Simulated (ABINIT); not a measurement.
# Rb2Te (Fm-3m): a self-consistent loop beyond G0W0, cycle by cycle, part 2 of 3

Aim: iterate the self-energy on Rb2Te (Fm-3m) and follow the gap from cycle to cycle.

ABINIT 10.8.3; LDA and many-body steps on it, plane waves. Known limits of the many-body steps: not at the basis limit; no spin-orbit coupling; coarse k mesh.

So far. Step 4 (G0W0): The gap on the mesh goes from 1.65 eV to 2.83 eV, a correction of +1.18 eV. Step 5 (QSGW, cycle 1): Against G0W0 in ABINIT (2×2×2 mesh, 111 bands, screening to 87.1 eV, Godby-Needs plasmon pole), the gap moves by +0.272 eV.

## Step 6: Screening, 2×2×2 mesh, 111 bands, screening to 87.1 eV

This step: RPA screening on LDA, plane waves, norm-conserving pseudopotentials.

Input file run.abi:

```
acell 3*1.0 Angstrom
rprim 
  0.000000000000 4.281104429000 4.281104429000
  4.281104429000 0.000000000000 4.281104429000
  4.281104429000 4.281104429000 -0.000000000000
ntypat 2
znucl 37 52
natom 3
typat 1 1 2
xred 
  0.250000000000 0.250000000000 0.250000000000
  0.750000000000 0.750000000000 0.750000000000
  0.000000000000 0.000000000000 0.000000000000
pp_dirpath "pseudos"
pseudos "Rb.upf, Te.upf"
ecut 39
ngkpt 2 2 2
nshiftk 1
shiftk 0 0 0
kptopt 1
chksymbreak 0
istwfk *1
occopt 1
irdwfk 1
optdriver 3
nband 111
ecuteps 3.2
inclvkb 2
awtr 1
symchi 1
gwcalctyp 28
mbpt_sciss 1.437 eV
nqptdm 1
qptdm 
  0 0 0
indata_prefix "in"
outdata_prefix "out"
tmpdata_prefix "tmp"
```

Command:

```sh
$ OMP_NUM_THREADS=1 mpirun -n 8 abinit run.abi > log
```

The program printed:

```text
.Version 10.8.3 of ABINIT. v10.8.2 released Aug 2026.

 Symmetries : space group Fm -3 m (#225); Bravais cF (face-center cubic)
[... echo of the input left out ...]
== DATASET  1 ==================================================================
-   mpi_nproc: 8, omp_nthreads: 1 (-1 if OMP is not activated)

--- !DatasetInfo
iteration_state: {dtset: 1, }
dimensions: {natom: 3, nkpt: 3, mband: 111, nsppol: 1, nspinor: 1, nspden: 1, mpw: 12339, }
cutoff_energies: {ecut:  39.0, pawecutdg:  -1.0, }
electrons: {nelect:   4.20000000E+01, charge:   0.00000000E+00, occopt:   1.00000000E+00, tsmear:   1.00000000E-02, }

 SCREENING: Calculation of the susceptibility and dielectric matrices

 Based on a program developped by R.W. Godby, V. Olevano, G. Onida, and L. Reining.
 Incorporated in ABINIT by V. Olevano, G.-M. Rignanese, and M. Torrent.
.Using double precision arithmetic ; gwpc =  8

[... cell and pseudopotentials left out ...]
--------------------------------------------------------------------------------

 ==== K-mesh for the wavefunctions ====
 Number of points in the irreducible wedge :     3
[... list of points left out ...]
 Together with 48 symmetry operations and time-reversal symmetry
 yields     8 points in the full Brillouin Zone.

 ==== Q-mesh for the screening function ====
 Number of points in the irreducible wedge :     3
[... list of points left out ...]
 Together with 48 symmetry operations and time-reversal symmetry
 yields     8 points in the full Brillouin Zone.

 setmesh: FFT mesh size selected  =    45x   45x   45
          total number of points  =        91125

 vcoul_init : cutoff-mode = AUXILIARY_FUNCTION
 q-points for optical limit:   1
     1)      0.000010    0.000020    0.000030

 Dielectric matrix will be calculated only for some
 selected q points provided by the user through the input variables
 nqptdm and qptdm

- screening: taking advantage of time-reversal symmetry
- Maximum band index for partially occupied states nbvw = 21
- Remaining bands to be divided among processors   nbcw = 90
- Number of bands treated by each node ~11

 rdqps: reading QP wavefunctions of the previous step
        looking for file in_QPS
 file not found, 1st iteration initialized with KS eigenelements

 screening : performing a first self-consistency
 update of the energies in W by a scissor operator
 applying a scissor operator of [eV] :   1.437

 Number of electrons calculated from density =   42.0000; Expected =   42.0000
 average of density, n =  0.039660
 r_s =    1.8191
 omega_plasma =   19.2103 [eV]

 calculating chi0 at frequencies [eV] :
  1    0.000000E+00    0.000000E+00
  2    0.000000E+00    1.921026E+01

--------------------------------------------------------------------------------
  q-point number  1        q = ( 0.000000, 0.000000, 0.000000) [r.l.u.]
--------------------------------------------------------------------------------
[... chi0 elements left out ...]
 For q-point:  0.000010 0.000020 0.000030
  dielectric constant =   3.5850
  dielectric constant without local fields =   4.3345

  Average fulfillment of the sum rule on Im[epsilon] for q-point    1 :     53.26  [%]
[... wings left out ...]
== END DATASET(S) ==============================================================
================================================================================

 -outvars: echo values of variables after computation  --------
           etotal      0.0000000000E+00
            nband         111
             nkpt           3
          spgroup         225
 [... the other variables as echoed above ...]

 Calculation completed.
```

Run time: 7.4 s. Hardware: 8 MPI ranks of Arm Neoverse V2, shared host; peak memory 2.5 GiB; 58 s of CPU time.

This step gave:

| Property | Result |
| --- | --- |
| ε∞ with local fields, on this mesh, along the program's q direction | 3.585 |
| the same without local fields | 4.335 |
| plasma frequency | 19.21 eV |
| plane waves in the screening matrix | 283 |

This screening uses the functional's bands under a rigid shift, the mean opening of the cycle before.

## Step 7: Screening, 2×2×2 mesh, 111 bands, screening to 87.1 eV

This step: RPA screening on LDA from quasiparticle energies and orbitals, plane waves, norm-conserving pseudopotentials.

Edit run.abi of step 6 so:

```diff
@@ -30,7 +30,8 @@
 symchi 1
+irdqps 1
 gwcalctyp 28
-mbpt_sciss 1.437 eV
-nqptdm 1
+nqptdm 2
 qptdm 
-  0 0 0
+  0.5000000000 0.0000000000 0.0000000000
+  0.5000000000 0.5000000000 0.0000000000
 indata_prefix "in"
```

Input file mrgscr.stdin:

```
2
merged
q0_SCR
out_SCR
1
```

Command:

```sh
$ OMP_NUM_THREADS=1 mpirun -n 8 abinit run.abi > log; mrgscr < mrgscr.stdin
```

The program printed:

```text
.Version 10.8.3 of ABINIT. v10.8.2 released Aug 2026.

 Symmetries : space group Fm -3 m (#225); Bravais cF (face-center cubic)
[... echo of the input left out ...]
== DATASET  1 ==================================================================
-   mpi_nproc: 8, omp_nthreads: 1 (-1 if OMP is not activated)

--- !DatasetInfo
iteration_state: {dtset: 1, }
dimensions: {natom: 3, nkpt: 3, mband: 111, nsppol: 1, nspinor: 1, nspden: 1, mpw: 12339, }
cutoff_energies: {ecut:  39.0, pawecutdg:  -1.0, }
[...]
q-point number  2        q = ( 0.500000, 0.500000, 0.000000) [r.l.u.]
--------------------------------------------------------------------------------
[... chi0 elements left out ...]
  Average fulfillment of the sum rule on Im[epsilon] for q-point    3 :     58.94  [%]

== END DATASET(S) ==============================================================
================================================================================

 -outvars: echo values of variables after computation  --------
           etotal      0.0000000000E+00
            nband         111
             nkpt           3
          spgroup         225
 [... the other variables as echoed above ...]

 Calculation completed.
```

The job ended after 5.3 s (8 MPI ranks; peak memory 1.5 GiB; 42 s of CPU time).

This step gave:

```yaml
plasma_frequency: 19.21 eV
plane_waves_in_the_screening_matrix: 283
```

This screening reads the quasiparticle levels of the cycle before.

## Step 8: QSGW, cycle 2

The corrected levels of the last cycle go back in.

This step: QSGW on LDA, plane waves, norm-conserving pseudopotentials.

Edit run.abi of step 7 so:

```diff
@@ -24,14 +24,21 @@
 irdwfk 1
-optdriver 3
+optdriver 4
 nband 111
-ecuteps 3.2
-inclvkb 2
-awtr 1
-symchi 1
-irdqps 1
 gwcalctyp 28
-nqptdm 2
-qptdm 
+ecutsigx 39
+symsigma 0
+nkptgw 3
+kptgw 
+  0.0000000000 0.0000000000 0.0000000000
   0.5000000000 0.0000000000 0.0000000000
   0.5000000000 0.5000000000 0.0000000000
+bdgw 
+  12 27
+  12 27
+  12 27
+ecuteps 3.2
+irdscr 1
+ppmodel 1
+irdqps 1
+rhoqpmix 0.3
 indata_prefix "in"
```

Command:

```sh
$ OMP_NUM_THREADS=1 mpirun -n 8 abinit run.abi > log
```

The program printed:

```text
.Version 10.8.3 of ABINIT. v10.8.2 released Aug 2026.

 Symmetries : space group Fm -3 m (#225); Bravais cF (face-center cubic)
[... echo of the input left out ...]
== DATASET  1 ==================================================================
-   mpi_nproc: 8, omp_nthreads: 1 (-1 if OMP is not activated)

--- !DatasetInfo
iteration_state: {dtset: 1, }
dimensions: {natom: 3, nkpt: 3, mband: 111, nsppol: 1, nspinor: 1, nspden: 1, mpw: 12339, }
cutoff_energies: {ecut:  39.0, pawecutdg:  -1.0, }
[...]
Convergence of QP corrections
 >>>>> For spin  1 <<<<<
.  kptgw no:  1; Maximum DeltaE = (   0.000   0.000) for band index:  7
.  kptgw no:  2; Maximum DeltaE = (   0.053   0.000) for band index:  7
.  kptgw no:  3; Maximum DeltaE = (   0.120   0.000) for band index:  7

== END DATASET(S) ==============================================================
================================================================================

 -outvars: echo values of variables after computation  --------
           etotal      0.0000000000E+00
            nband         111
             nkpt           3
          spgroup         225
 [... the other variables as echoed above ...]

 Calculation completed.
```

The job ended after 20 s (8 MPI ranks; peak memory 5.2 GiB).

Numbers from this step:

* quasiparticle gap on the points computed: 3.316 eV
* gap of the density functional on the mesh: 1.648 eV
* k of the valence top: 0.5, 0.5, 0
* k of the conduction bottom: 0, 0, 0
* least direct quasiparticle gap on the computed points: 3.521 eV

Against the cycle before, the gap moves by +0.218 eV.

## Step 9: Screening, 2×2×2 mesh, 111 bands, screening to 87.1 eV

This step: RPA screening on LDA, plane waves, norm-conserving pseudopotentials.

Edit run.abi of step 8 so:

```diff
@@ -24,21 +24,13 @@
 irdwfk 1
-optdriver 4
+optdriver 3
 nband 111
+ecuteps 3.2
+inclvkb 2
+awtr 1
+symchi 1
 gwcalctyp 28
-ecutsigx 39
-symsigma 0
-nkptgw 3
-kptgw 
-  0.0000000000 0.0000000000 0.0000000000
-  0.5000000000 0.0000000000 0.0000000000
-  0.5000000000 0.5000000000 0.0000000000
-bdgw 
-  12 27
-  12 27
-  12 27
-ecuteps 3.2
-irdscr 1
-ppmodel 1
-irdqps 1
-rhoqpmix 0.3
+mbpt_sciss 1.658 eV
+nqptdm 1
+qptdm 
+  0 0 0
 indata_prefix "in"
```

The program printed:

```text
.Version 10.8.3 of ABINIT. v10.8.2 released Aug 2026.

 Symmetries : space group Fm -3 m (#225); Bravais cF (face-center cubic)
[... echo of the input left out ...]
== DATASET  1 ==================================================================
-   mpi_nproc: 8, omp_nthreads: 1 (-1 if OMP is not activated)

--- !DatasetInfo
iteration_state: {dtset: 1, }
dimensions: {natom: 3, nkpt: 3, mband: 111, nsppol: 1, nspinor: 1, nspden: 1, mpw: 12339, }
cutoff_energies: {ecut:  39.0, pawecutdg:  -1.0, }
[...]
[... chi0 elements left out ...]
 For q-point:  0.000010 0.000020 0.000030
  dielectric constant =   3.4896
  dielectric constant without local fields =   4.2009

  Average fulfillment of the sum rule on Im[epsilon] for q-point    1 :     53.74  [%]
[... wings left out ...]
== END DATASET(S) ==============================================================
================================================================================

 -outvars: echo values of variables after computation  --------
           etotal      0.0000000000E+00
            nband         111
             nkpt           3
          spgroup         225
 [... the other variables as echoed above ...]

 Calculation completed.
```

The job ended after 7.4 s (8 MPI ranks; peak memory 2.5 GiB).

This step gave:

```yaml
eps_infinity_with_local_fields_on_this_mesh_along_the_program_s_q_direction: 3.490
the_same_without_local_fields: 4.201
plasma_frequency: 19.21 eV
plane_waves_in_the_screening_matrix: 283
```

This screening uses the functional's bands under a rigid shift, the mean opening of the cycle before.

## Step 10: Screening, 2×2×2 mesh, 111 bands, screening to 87.1 eV

This step: RPA screening on LDA from quasiparticle energies and orbitals, plane waves, norm-conserving pseudopotentials.

Edit run.abi of step 9 so:

```diff
@@ -30,7 +30,8 @@
 symchi 1
+irdqps 1
 gwcalctyp 28
-mbpt_sciss 1.658 eV
-nqptdm 1
+nqptdm 2
 qptdm 
-  0 0 0
+  0.5000000000 0.0000000000 0.0000000000
+  0.5000000000 0.5000000000 0.0000000000
 indata_prefix "in"
```

mrgscr.stdin is that of step 7.

Command:

```sh
$ OMP_NUM_THREADS=1 mpirun -n 8 abinit run.abi > log; mrgscr < mrgscr.stdin
```

The program printed:

```text
.Version 10.8.3 of ABINIT. v10.8.2 released Aug 2026.

 Symmetries : space group Fm -3 m (#225); Bravais cF (face-center cubic)
[... echo of the input left out ...]
== DATASET  1 ==================================================================
-   mpi_nproc: 8, omp_nthreads: 1 (-1 if OMP is not activated)

--- !DatasetInfo
iteration_state: {dtset: 1, }
dimensions: {natom: 3, nkpt: 3, mband: 111, nsppol: 1, nspinor: 1, nspden: 1, mpw: 12339, }
cutoff_energies: {ecut:  39.0, pawecutdg:  -1.0, }
[...]
q-point number  2        q = ( 0.500000, 0.500000, 0.000000) [r.l.u.]
--------------------------------------------------------------------------------
[... chi0 elements left out ...]
  Average fulfillment of the sum rule on Im[epsilon] for q-point    3 :     59.31  [%]

== END DATASET(S) ==============================================================
================================================================================

 -outvars: echo values of variables after computation  --------
           etotal      0.0000000000E+00
            nband         111
             nkpt           3
          spgroup         225
 [... the other variables as echoed above ...]

 Calculation completed.
```

Wall time 5.4 s (8 MPI ranks); peak memory 1.5 GiB.

This step gave:

| Property | Result |
| --- | --- |
| plasma frequency | 19.21 eV |
| plane waves in the screening matrix | 283 |

This screening reads the quasiparticle levels of the cycle before.

## Step 11: QSGW, cycle 3

This step: QSGW on LDA, plane waves, norm-conserving pseudopotentials.

Edit run.abi of step 10 so:

```diff
@@ -24,14 +24,21 @@
 irdwfk 1
-optdriver 3
+optdriver 4
 nband 111
-ecuteps 3.2
-inclvkb 2
-awtr 1
-symchi 1
-irdqps 1
 gwcalctyp 28
-nqptdm 2
-qptdm 
+ecutsigx 39
+symsigma 0
+nkptgw 3
+kptgw 
+  0.0000000000 0.0000000000 0.0000000000
   0.5000000000 0.0000000000 0.0000000000
   0.5000000000 0.5000000000 0.0000000000
+bdgw 
+  12 27
+  12 27
+  12 27
+ecuteps 3.2
+irdscr 1
+ppmodel 1
+irdqps 1
+rhoqpmix 0.3
 indata_prefix "in"
```

Command:

```sh
$ OMP_NUM_THREADS=1 mpirun -n 8 abinit run.abi > log
```

The program printed:

```text
.Version 10.8.3 of ABINIT. v10.8.2 released Aug 2026.

 Symmetries : space group Fm -3 m (#225); Bravais cF (face-center cubic)
[... echo of the input left out ...]
== DATASET  1 ==================================================================
-   mpi_nproc: 8, omp_nthreads: 1 (-1 if OMP is not activated)

--- !DatasetInfo
iteration_state: {dtset: 1, }
dimensions: {natom: 3, nkpt: 3, mband: 111, nsppol: 1, nspinor: 1, nspden: 1, mpw: 12339, }
cutoff_energies: {ecut:  39.0, pawecutdg:  -1.0, }
[...]
Convergence of QP corrections
 >>>>> For spin  1 <<<<<
.  kptgw no:  1; Maximum DeltaE = (   0.000   0.000) for band index:  7
.  kptgw no:  2; Maximum DeltaE = (   0.031   0.000) for band index:  7
.  kptgw no:  3; Maximum DeltaE = (   0.036   0.001) for band index: 10

== END DATASET(S) ==============================================================
================================================================================

 -outvars: echo values of variables after computation  --------
           etotal      0.0000000000E+00
            nband         111
             nkpt           3
          spgroup         225
 [... the other variables as echoed above ...]

 Calculation completed.
```

Elapsed: 20 s, on 8 MPI ranks; peak memory 5.2 GiB; 2.6 min of CPU time.

Numbers from this step:

```yaml
quasiparticle_gap_on_the_points_computed: 3.403 eV
gap_of_the_density_functional_on_the_mesh: 1.648 eV
k_of_the_valence_top: 0.5, 0.5, 0
k_of_the_conduction_bottom: 0, 0, 0
least_direct_quasiparticle_gap_on_the_computed_points: 3.605 eV
```

Against the cycle before, the gap moves by +0.087 eV.

## Step 12: Screening, 2×2×2 mesh, 111 bands, screening to 87.1 eV

This step: RPA screening on LDA, plane waves, norm-conserving pseudopotentials.

Edit run.abi of step 11 so:

```diff
@@ -24,21 +24,13 @@
 irdwfk 1
-optdriver 4
+optdriver 3
 nband 111
+ecuteps 3.2
+inclvkb 2
+awtr 1
+symchi 1
 gwcalctyp 28
-ecutsigx 39
-symsigma 0
-nkptgw 3
-kptgw 
-  0.0000000000 0.0000000000 0.0000000000
-  0.5000000000 0.0000000000 0.0000000000
-  0.5000000000 0.5000000000 0.0000000000
-bdgw 
-  12 27
-  12 27
-  12 27
-ecuteps 3.2
-irdscr 1
-ppmodel 1
-irdqps 1
-rhoqpmix 0.3
+mbpt_sciss 1.745 eV
+nqptdm 1
+qptdm 
+  0 0 0
 indata_prefix "in"
```

The program printed:

```text
.Version 10.8.3 of ABINIT. v10.8.2 released Aug 2026.

 Symmetries : space group Fm -3 m (#225); Bravais cF (face-center cubic)
[... echo of the input left out ...]
== DATASET  1 ==================================================================
-   mpi_nproc: 8, omp_nthreads: 1 (-1 if OMP is not activated)

--- !DatasetInfo
iteration_state: {dtset: 1, }
dimensions: {natom: 3, nkpt: 3, mband: 111, nsppol: 1, nspinor: 1, nspden: 1, mpw: 12339, }
cutoff_energies: {ecut:  39.0, pawecutdg:  -1.0, }
[...]
[... chi0 elements left out ...]
 For q-point:  0.000010 0.000020 0.000030
  dielectric constant =   3.4545
  dielectric constant without local fields =   4.1517

  Average fulfillment of the sum rule on Im[epsilon] for q-point    1 :     53.93  [%]
[... wings left out ...]
== END DATASET(S) ==============================================================
================================================================================

 -outvars: echo values of variables after computation  --------
           etotal      0.0000000000E+00
            nband         111
             nkpt           3
          spgroup         225
 [... the other variables as echoed above ...]

 Calculation completed.
```

The job ended after 7.4 s (8 MPI ranks; peak memory 2.5 GiB; 58 s of CPU time).

This step gave:

- ε∞ with local fields, on this mesh, along the program's q direction: 3.454
- the same without local fields: 4.152
- plasma frequency: 19.21 eV
- plane waves in the screening matrix: 283

This screening uses the functional's bands under a rigid shift, the mean opening of the cycle before.

## Step 13: Screening, 2×2×2 mesh, 111 bands, screening to 87.1 eV

This step: RPA screening on LDA from quasiparticle energies and orbitals, plane waves, norm-conserving pseudopotentials.

Edit run.abi of step 12 so:

```diff
@@ -30,7 +30,8 @@
 symchi 1
+irdqps 1
 gwcalctyp 28
-mbpt_sciss 1.745 eV
-nqptdm 1
+nqptdm 2
 qptdm 
-  0 0 0
+  0.5000000000 0.0000000000 0.0000000000
+  0.5000000000 0.5000000000 0.0000000000
 indata_prefix "in"
```

mrgscr.stdin is that of step 10.

Command:

```sh
$ OMP_NUM_THREADS=1 mpirun -n 8 abinit run.abi > log; mrgscr < mrgscr.stdin
```

The program printed:

```text
.Version 10.8.3 of ABINIT. v10.8.2 released Aug 2026.

 Symmetries : space group Fm -3 m (#225); Bravais cF (face-center cubic)
[... echo of the input left out ...]
== DATASET  1 ==================================================================
-   mpi_nproc: 8, omp_nthreads: 1 (-1 if OMP is not activated)

--- !DatasetInfo
iteration_state: {dtset: 1, }
dimensions: {natom: 3, nkpt: 3, mband: 111, nsppol: 1, nspinor: 1, nspden: 1, mpw: 12339, }
cutoff_energies: {ecut:  39.0, pawecutdg:  -1.0, }
[...]
q-point number  2        q = ( 0.500000, 0.500000, 0.000000) [r.l.u.]
--------------------------------------------------------------------------------
[... chi0 elements left out ...]
  Average fulfillment of the sum rule on Im[epsilon] for q-point    3 :     59.38  [%]

== END DATASET(S) ==============================================================
================================================================================

 -outvars: echo values of variables after computation  --------
           etotal      0.0000000000E+00
            nband         111
             nkpt           3
          spgroup         225
 [... the other variables as echoed above ...]

 Calculation completed.
```

It took 5.3 s on 8 MPI ranks; peak memory 1.5 GiB.

This step gave:

```yaml
plasma_frequency: 19.21 eV
plane_waves_in_the_screening_matrix: 283
```

This screening reads the quasiparticle levels of the cycle before.

(Continued in part 3 of 3.)

[Paths, hosts, dates, memory and timing lines, banners, echoed tables and standing remarks are left out of the program output.]

[Logs are printed without paths, hosts, clocks, repeated set-up lines and the standing remarks that a program may print on its own settings, such as how far it seeks lower states.]

[Runs of the session that timed out or met a known fault of the program may be left out.]

[Hosts, paths, dates, database ids (printed as entryN), source tags and the programs' standing remarks are cut or masked in the printed files.]

[G0W0 gaps are taken among the corrected bands and points alone; a level outside them can change the order at an edge.]

[Where the unnamed code stands beside ABINIT at settings called matched, ABINIT's density can come from a denser mesh and the files from another edition; pairs whose starting gaps differed by over 0.03 eV were left out, so agreement reads better than it is.]
